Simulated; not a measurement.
# Optical response of GaN

Aim: the dielectric function of GaN, and the optical constants that follow from it. The cell comes from an older database entry, whose edges can differ from later determinations, mostly by under a per cent.

Main program and level: unnamed code; DFT, PBE, plane-wave PAW, default files, scalar-relativistic, independent-particle optical response without local fields.

The database entry behind the starting cell differs from later determinations by our own check (about 0.3 % short, ideal inner coordinate), so it need not match the best structure at ambient conditions.

### 1. The starting structure

It takes space group P6_3mc (No. 186, hexagonal). The conventional cell has a = 3.180 Å, b = 3.180 Å, c = 5.166 Å, α = 90.00°, β = 90.00°, γ = 120.00°. Nearest to Ga lie 4 N at 1.94 to 1.95 Å. Nearest to N lie 4 Ga at 1.94 to 1.95 Å. Farther neighbours and most contacts between anions are not listed.

### 2. Ground state and bands

The self-consistent density comes first; it also tells whether there is a gap, which decides the occupations and the need for a Drude term.

This step: DFT, PBE, plane-wave PAW, default files, scalar-relativistic, ground state.

The input, input.yaml:

```yaml
crystal:
  lattice:
    - [3.18, 0.0, 0.0]
    - [-1.59, 2.753960784, 0.0]
    - [0.0, 0.0, 5.166]
  atoms:
    - { symbol: Ga, position: [0.6666666667, 0.3333333333, 0.5] }
    - { symbol: Ga, position: [0.3333333333, 0.6666666667, 0.0] }
    - { symbol: "N", position: [0.6666666667, 0.3333333333, 0.875] }
    - { symbol: "N", position: [0.3333333333, 0.6666666667, 0.375] }
kpoints:
  mp_grid: { grid: [8, 8, 5] }
  band_path:
    path:
      - [[0.0, 0.0, 0.0], [0.5, 0.0, 0.0], [0.33333333, 0.33333333, 0.0], [0.0, 0.0, 0.0], [0.0, 0.0, 0.5], [0.5, 0.0, 0.5], [0.33333333, 0.33333333, 0.5], [0.0, 0.0, 0.5]]
      - [[0.5, 0.0, 0.5], [0.5, 0.0, 0.0]]
      - [[0.33333333, 0.33333333, 0.0], [0.33333333, 0.33333333, 0.5]]
    npoints: 7
scf:
  occupations: { method: fermi_dirac, width: 0.05 }
  n_extra_bands: 8
hamiltonian:
  xc: pbe
  pseudopotentials: { kind: paw }
output:
  forces: true
  stress: true
  populations: true
  write_bands: true
  write_density: true
  write_potential: true
  elf: true
  volumetric_format: npy
```

Started as:

```bash
> dft run input.yaml --threads 4 --pin off --max-ram 8192MiB --backend cpu --events-out ev --progress --plain --runs-dir out
```

Numbers of over 12 decimals in the logs are rounded to 6 here.

The log of the run:

```text
scf.n_extra_bands = 8 over 18 filled bands (N_el = 36.0): the run solves 26 bands
Engine: dft, aarch64-unknown-linux-gnu
Pseudopotentials: kind: paw
Pseudopotential: Ga, paw, valence charge 13, recommended cutoff 420 eV (normal), Ga.paw
Pseudopotential: N, paw, valence charge 5, recommended cutoff 420 eV (normal), N.paw
Functional definition: PBE
  parameter kappa = 0.804
  parameter beta = 0.066725
  exchange = pbe_x(kappa = kappa, mu = beta*pi^2/3)
  correlation = pbe_c(beta = beta)
Crystal: 4 atoms, lattice volume = 45.242 Å³
Basis set: ecut = 420 eV, 881 PW (Γ), exchange–correlation on 48×48×72 points (8 copies of the dense FFT grid, shifted against one another)
Bands: 26, of which v1, the nominal top of the filled ones, is band 18 counted from 1 (17 counted from 0)
Symmetry: 12 space group operations
Space group: P63mc (ITA 186), of the structure as read, at distance tolerance 3.6e-5 Å
k-points: 30 of 320 (time reversal used)
Non-local potential: Ga, projectors of the file, l = 0: 2, l = 1: 2, l = 2: 3, l = 3: 1
Non-local potential: N, projectors of the file, l = 0: 2, l = 1: 2, l = 2: 1
PAW form: soft (Blöchl's): semilocal exchange-correlation on the pseudo side does not see the compensation charge
PAW one-centre angular grid: Ga, 590 points (default); XC on 64 Gauss nodes
PAW one-centre angular grid: N, 110 points (default); XC on 64 Gauss nodes
Initial density: superposition of atomic densities (neutral atoms: chi_scale 0, normalization atom), corrected by the library's trained network
Initial wavefunctions: pseudopotential atomic-orbital guess
Functional: x = pbe(κ = 0.804, μ = 0.219515), c = pbe(β = 0.066725)
SCF iter   1: F=—  HF=-8335.795262 eV  |F-HF|=—  |Δ(HF+E_count)|=         —  Δρ=8.38e-4  dr2=1.75e-4  ethr=1.77e-3  ⟨swp⟩=5.1  Hψ=3133  notcnv=0  defer=22
preconditioner: auto → Resta (q_TF=auto, 2.626 Å⁻¹)  ε∞=4.1  [insulator: Δε(μ)=1.958 eV  Ē_g=18.869 eV  σ=0.050 eV  W_gap=1.00  n_scr=22 (ndim 8)  ℏωp=33.1 eV  f_vac=0.008  D(μ)=0.00/eV (n_scr^D=0)  ε∞_Penn≈4.1]
SCF iter   2: F=—  HF=-8335.795869 eV  |F-HF|=—  |Δ(HF+E_count)|=   6.07e-4  Δρ=4.61e-4  dr2=5.08e-5  ethr=4.87e-7  ⟨swp⟩=2.3  Hψ=1561  notcnv=0  defer=34
SCF iter   3: F=—  HF=-8335.795997 eV  |F-HF|=—  |Δ(HF+E_count)|=   1.28e-4  Δρ=1.53e-4  dr2=5.32e-6  ethr=1.41e-7  ⟨swp⟩=2.0  Hψ=1236  notcnv=0  defer=34
SCF iter   4: F=—  HF=-8335.796003 eV  |F-HF|=—  |Δ(HF+E_count)|=   5.97e-6  Δρ=6.05e-5  dr2=9.70e-7  ethr=1.48e-8  ⟨swp⟩=2.0  Hψ=1236  notcnv=0  defer=34
SCF iter   5: F=—  HF=-8335.796004 eV  |F-HF|=—  |Δ(HF+E_count)|=   1.10e-6  Δρ=2.34e-5  dr2=1.78e-7  ethr=2.70e-9  ⟨swp⟩=2.3  Hψ=1048  notcnv=0  defer=34
SCF iter   6: F=-8335.796004 eV  HF=-8335.796004 eV  |F-HF|=2.38e-8  |Δ(HF+E_count)|=   4.06e-7  Δρ=5.64e-6  dr2=1.32e-8  ethr=2.78e-10  ⟨swp⟩=11.3  Hψ=5063  notcnv=0
SCF 1 converged in 6 iterations: F = -8335.796004 eV  dr2 = 1.32e-8
  greatest PAW one-centre occupation: 0.995 electrons in one spin orbital (limit 2), on the Ga atom at site 0 (counted from 0), in its partial waves of l = 2
NSCF: frozen V_eff on 66 k-points
SCF converged after 6 iterations
Free energy (F): -8335.796004 eV
Harris-Foulkes:  -8335.796004 eV  (|F-HF|=2.38e-8)
Internal energy: -8335.796004 eV  (E = F + TS)
E sigma→0 (E₀):  -8335.796004 eV
Fermi energy:    10.864224 eV
--- Per-component energies (eV) ---
  E_band       = -5.325241
  E_kinetic    = 495.403593
  E_local      = -3888.982437  (includes V_loc(G=0)·N_el)
  E_nonlocal   = 948.900694
  E_hartree    = 1791.449586
  E_xc         = -257.978630
  E_vxc        = -268.792259  (∫ρ·V_xc dr)
  E_paw        = -4240.762136  (= ΣΔE_a)
  E_vpaw       = -874.752925  (= ΣTr[D̂ρ^β])
  E_aug_tail   = 0.000054  (compensation charges beyond the density's cutoff)
  E_ewald      = -3183.826728
  E_smearing   = -0.000000  (= −TS)
  E_closure    = 0.000000  (closes the sum)
  Σ components = -8335.796004   (vs F -8335.796004, Δ=0.00e0)
--- Forces (eV/Å), atoms counted from 1 ---
  atom   1  Ga     0.00000000    -0.00000000    -0.13708672
  atom   2  Ga     0.00000000     0.00000000    -0.13708672
  atom   3  N      0.00000000    -0.00000000     0.13706782
  atom   4  N     -0.00000000     0.00000000     0.13706782
  max |Σ_I F_I| component: 3.78e-5 eV/Å
--- Stress (GPa, compression-positive) ---
        6.575399       0.000000      -0.000000
       -0.000000       6.575399       0.000000
       -0.000000       0.000000       8.722050
  P = ⅓ Tr σ = 7.2909 GPa (72.909 kbar)
--- Band table (eV; the first three rows and the last of 30) ---
  k-point 0: bands = [... 14 lower, 8.7904, 9.7926, 9.8521, 9.8521, 11.8164, 14.1549, 19.1051, 19.7819, ... 4 higher]
  k-point 1: bands = [... 14 lower, 8.8872, 8.8872, 9.7463, 9.7463, 12.6957, 14.2294, 18.8384, 19.8261, ... 4 higher]
  k-point 2: bands = [... 14 lower, 9.1447, 9.1447, 9.4730, 9.4730, 13.8073, 14.2844, 18.4038, 18.6577, ... 4 higher]
  k-point 29: bands = [... 14 lower, 5.5671, 6.3011, 8.0273, 8.3336, 15.7545, 16.3667, 17.2835, 17.7843, ... 4 higher]
--- Löwdin populations: 4 sites ---
  site symbol       q [e]
     0     Ga     12.2244
     1     Ga     12.2244
     2      N      5.7387
     3      N      5.7387
  spilling = 0.002053 (of n_electrons = 36.000000)
```

The job ended after 1.6 s (4 threads of Arm Neoverse V2, shared host; peak memory 0.36 GiB).

Read-outs, printed or worked out from the files:

```
free energy                  : -8335.7960 eV
Fermi energy                 : 10.86 eV
gap by band count            : 1.964 eV
electrons                    : 36
symmetry operations          : 12
pressure                     : 7.291 GPa
gap on the k-mesh            : 1.964 eV
volume                       : 45.24 Å³
gap on the path              : 1.964 eV
least direct gap on the path : 1.964 eV
```

There is a gap, 1.96 eV on the path, so no carriers' term is needed. The cell is left with a pressure of 7.3 GPa and forces up to 0.14 eV/Å, as it stands unrelaxed at this level.

Electronic bands along the path, in eV, zero at the Fermi level; v1 is the highest filled band, c1 the lowest empty one:

```tsv
point	v4	v3	v2	v1	c1	c2	c3	c4
Γ	-2.07	-1.07	-1.01	-1.01	0.95	3.29	8.24	8.92
0.43 of the way	-3.39	-2.84	-1.57	-1.39	2.98	4.89	6.69	7.70
M	-5.29	-3.79	-3.27	-2.00	4.07	4.60	5.06	7.66
0.43 of the way	-5.24	-4.49	-3.38	-2.70	4.69	5.29	5.44	7.54
K	-6.35	-4.05	-4.05	-3.73	4.12	6.86	6.86	7.42
0.43 of the way	-5.20	-3.87	-2.33	-2.21	4.48	5.70	6.38	6.60
Γ	-2.07	-1.07	-1.01	-1.01	0.95	3.29	8.24	8.92
0.43 of the way	-1.96	-1.96	-1.13	-1.13	1.92	3.37	7.94	8.87
A	-1.56	-1.56	-1.56	-1.56	3.28	3.28	7.53	7.53
0.43 of the way	-2.98	-2.98	-2.16	-2.16	4.31	4.31	6.66	6.66
L	-2.97	-2.97	-2.94	-2.94	3.42	3.42	6.83	6.83
0.57 of the way	-4.46	-4.46	-2.60	-2.60	4.59	4.59	7.12	7.12
H	-5.24	-5.24	-2.52	-2.52	5.48	5.48	6.32	6.32
0.57 of the way	-3.02	-3.02	-2.58	-2.58	4.63	4.63	6.59	6.59
A	-1.56	-1.56	-1.56	-1.56	3.28	3.28	7.53	7.53
jump to L	-2.97	-2.97	-2.94	-2.94	3.42	3.42	6.83	6.83
0.57 of the way	-4.56	-3.62	-2.83	-2.23	3.47	4.11	6.39	7.04
M	-5.29	-3.79	-3.27	-2.00	4.07	4.60	5.06	7.66
jump to K	-6.35	-4.05	-4.05	-3.73	4.12	6.86	6.86	7.42
0.43 of the way	-6.13	-4.12	-3.41	-3.41	4.70	6.41	6.41	7.27
H	-5.24	-5.24	-2.52	-2.52	5.48	5.48	6.32	6.32
```

Valence density in the ac plane at fractional y = 0.333, with atoms of Ga and N within 0.2 Å of it. It is the smooth field of the valence electrons, not physical close to the nuclei.

Ten steps, logarithmic in the rise over the least value, from '0' (0 e/Å³) to '9' (45 e/Å³):
```
1111111123333221
1100011234444321
1000011234444321
1000001234444321
0000001123444321
0000000123333211
0000000112222110
0000000011121100
0000000011121100
0000000112332210
0000000124665311
0000001246897421
1000001247998521
1111111246897421
1111111124665321
1111111112332211
1111111011111100
0011100000000000
0000000000000000
0000000000000000
0000000000000000
0000000000000000
0000000000000000
0000000000000000
0011100111111110
1111111112222211
```
Atoms in or near the plane, at fractional coordinates: Ga at (0.67, 0.50), N at (0.67, 0.88).

ELF in the ac plane at fractional y = 0.333, with atoms of Ga and N within 0.2 Å of it. It is the smooth field of the valence electrons, not physical close to the nuclei.

Values, 22 rows by 16 columns, each cell a mean:
```
0.35 0.22 0.19 0.19 0.21 0.31 0.53 0.75 0.82 0.77 0.66 0.63 0.73 0.81 0.80 0.62
0.45 0.24 0.18 0.18 0.22 0.37 0.63 0.80 0.80 0.61 0.31 0.25 0.51 0.77 0.82 0.72
0.50 0.26 0.17 0.16 0.22 0.41 0.66 0.79 0.78 0.52 0.17 0.11 0.40 0.73 0.81 0.73
0.48 0.25 0.14 0.13 0.20 0.39 0.63 0.76 0.78 0.66 0.46 0.42 0.60 0.76 0.78 0.69
0.38 0.19 0.10 0.09 0.15 0.31 0.53 0.70 0.79 0.80 0.78 0.77 0.79 0.80 0.74 0.59
0.25 0.11 0.06 0.05 0.09 0.20 0.38 0.55 0.68 0.76 0.79 0.79 0.77 0.71 0.60 0.44
0.15 0.08 0.05 0.04 0.07 0.13 0.22 0.32 0.39 0.43 0.46 0.46 0.44 0.40 0.35 0.26
0.14 0.10 0.07 0.07 0.09 0.13 0.17 0.20 0.23 0.23 0.21 0.21 0.22 0.23 0.21 0.18
0.16 0.16 0.15 0.15 0.16 0.17 0.18 0.21 0.19 0.13 0.08 0.08 0.11 0.17 0.21 0.19
0.20 0.26 0.30 0.30 0.29 0.23 0.21 0.21 0.13 0.05 0.03 0.03 0.04 0.10 0.19 0.21
0.26 0.39 0.46 0.47 0.43 0.31 0.25 0.19 0.11 0.01 0.12 0.21 0.00 0.08 0.16 0.23
0.35 0.53 0.60 0.61 0.57 0.43 0.28 0.21 0.12 0.04 0.03 0.03 0.03 0.08 0.18 0.24
0.45 0.61 0.65 0.65 0.62 0.51 0.34 0.24 0.18 0.11 0.07 0.07 0.09 0.15 0.21 0.27
0.50 0.61 0.64 0.65 0.62 0.54 0.39 0.26 0.21 0.20 0.18 0.18 0.19 0.20 0.22 0.32
0.48 0.56 0.60 0.60 0.57 0.51 0.39 0.26 0.20 0.19 0.20 0.20 0.19 0.19 0.22 0.33
0.38 0.47 0.51 0.52 0.49 0.42 0.32 0.22 0.16 0.14 0.14 0.14 0.14 0.15 0.18 0.27
0.25 0.33 0.38 0.39 0.35 0.28 0.20 0.13 0.09 0.08 0.07 0.07 0.07 0.08 0.11 0.16
0.15 0.21 0.24 0.24 0.22 0.17 0.12 0.09 0.06 0.05 0.05 0.05 0.05 0.06 0.07 0.10
0.14 0.16 0.18 0.18 0.17 0.15 0.13 0.11 0.11 0.12 0.13 0.13 0.12 0.11 0.11 0.12
0.16 0.17 0.18 0.19 0.18 0.17 0.18 0.22 0.28 0.33 0.36 0.36 0.34 0.29 0.24 0.18
0.20 0.19 0.20 0.20 0.20 0.20 0.27 0.40 0.53 0.60 0.63 0.63 0.61 0.56 0.45 0.30
0.26 0.21 0.20 0.21 0.21 0.24 0.38 0.59 0.73 0.77 0.76 0.76 0.77 0.75 0.66 0.45
```
Atoms in or near the plane, at fractional coordinates: Ga at (0.67, 0.50), N at (0.67, 0.88).

### 3. Spectrum

With the density converged, the vertical transitions are summed over the zone.

This step: DFT, PBE, plane-wave PAW, default files, scalar-relativistic, independent-particle optical response without local fields.

input.yaml, the sections that differ from step 2:

```yaml
kpoints:
  mp_grid: { grid: [8, 8, 5] }
scf:
  occupations: { method: fixed }
output:
  optics:
    e_range: [0, 20]
    de: 0.05
    sigma: 0.1
    nscf_kmesh: { grid: [12, 12, 6] }
    bands: { spectra_wanted_up_to: 20 }
# crystal, hamiltonian: as in step 2
```

The log of the run:

```text
[...]
Crystal: 4 atoms, lattice volume = 45.242 Å³
Basis set: ecut = 420 eV, 881 PW (Γ)
Bands: 22, of which v1, the nominal top of the filled ones, is band 18 counted from 1 (17 counted from 0)
Symmetry: 12 space group operations
[...]
k-points: 30 of 320 (time reversal used)
[...]
SCF iter   1: F=—  HF=-8335.795231 eV  |F-HF|=—  |Δ(HF+E_count)|=         —  Δρ=8.38e-4  dr2=1.74e-4  ethr=1.77e-3  ⟨swp⟩=4.3  Hψ=2335  notcnv=0  defer=23
[...]
SCF iter   9: F=-8335.795994 eV  HF=-8335.795994 eV  |F-HF|=3.64e-12  |Δ(HF+E_count)|=  2.18e-11  Δρ=7.17e-8  dr2=2.37e-12  ethr=1.00e-12  ⟨swp⟩=3.9  Hψ=1985  notcnv=0
SCF 1 converged in 9 iterations: F = -8335.795994 eV  dr2 = 2.37e-12
[...]
NSCF: frozen V_eff on 76 k-points
output.optics: what the bands over the 44 summed would add to eps1, eps2 and the energy-loss function is held between a lower and an upper bound (7 Lanczos steps). eps1, eps2 and their loss function (loss_summed_bands) are given on every row as the summed bands alone make them. Along an axis, on a row where the two bounds hold the loss function to about 1 % of the greater of itself and 0.5 % of |1/eps|, its cell (loss_completed) is given, with the completed eps1 and eps2 that it is formed of (a cell that is left empty reads nan in the table and null in the record). The two bounds hold it so along every axis on all 401 rows up to 20.000 eV. [rest of the remark cut]
SCF converged after 9 iterations
Free energy (F): -8335.795994 eV
[...]
Internal energy: -8335.795994 eV  (E = F + TS)
E sigma→0 (E₀):  -8335.795994 eV
Fermi energy:    9.852163 eV
[...]
--- Band table (eV; the first three rows and the last of 30) ---
  k-point 0: bands = [... 14 lower, 8.7904, 9.7926, 9.8522, 9.8522, 11.8165, 14.1549, 19.1052, 19.7819]
  k-point 1: bands = [... 14 lower, 8.8872, 8.8872, 9.7463, 9.7463, 12.6957, 14.2294, 18.8385, 19.8261]
  k-point 2: bands = [... 14 lower, 9.1447, 9.1447, 9.4731, 9.4731, 13.8073, 14.2844, 18.4038, 18.6577]
  k-point 29: bands = [... 14 lower, 5.5672, 6.3011, 8.0273, 8.3336, 15.7545, 16.3667, 17.2836, 17.7843]
```

Elapsed: 35 s, on 4 threads; peak memory 0.97 GiB; 2.3 min of CPU time.

Numbers from this step:

| Quantity | Value |
| --- | --- |
| electronic dielectric constant ε∞, mean over x, y and z (by symmetry where fewer were run) | 5.919 |
| absorption onset, first axis (α over 10⁴ cm⁻¹, or the direct gap if that lies higher) | 1.985 eV |
| main peak of Im epsilon, first axis | 7.874 eV |
| photocurrent from vertical transitions in a film 500 nm thick on a perfect mirror (two passes), AM1.5G, no front reflection, all carriers collected | 14.52 mA/cm² |
| least direct gap on the mesh | 1.964 eV |
| bands summed | 44 |
| spectra valid up to | 32.26 eV |
| program's estimate of the k-sum error in Im epsilon | 0.04 % |
| electrons in the f-sum | 16.00 |

(Continued in part 2 of 2.)

[Logs are printed without paths, hosts, clocks, repeated set-up lines and the standing remarks that a program may print on its own settings, such as how far it seeks lower states.]

[Hosts, paths, dates, database ids (printed as entryN), source tags and the programs' standing remarks are cut or masked in the printed files.]
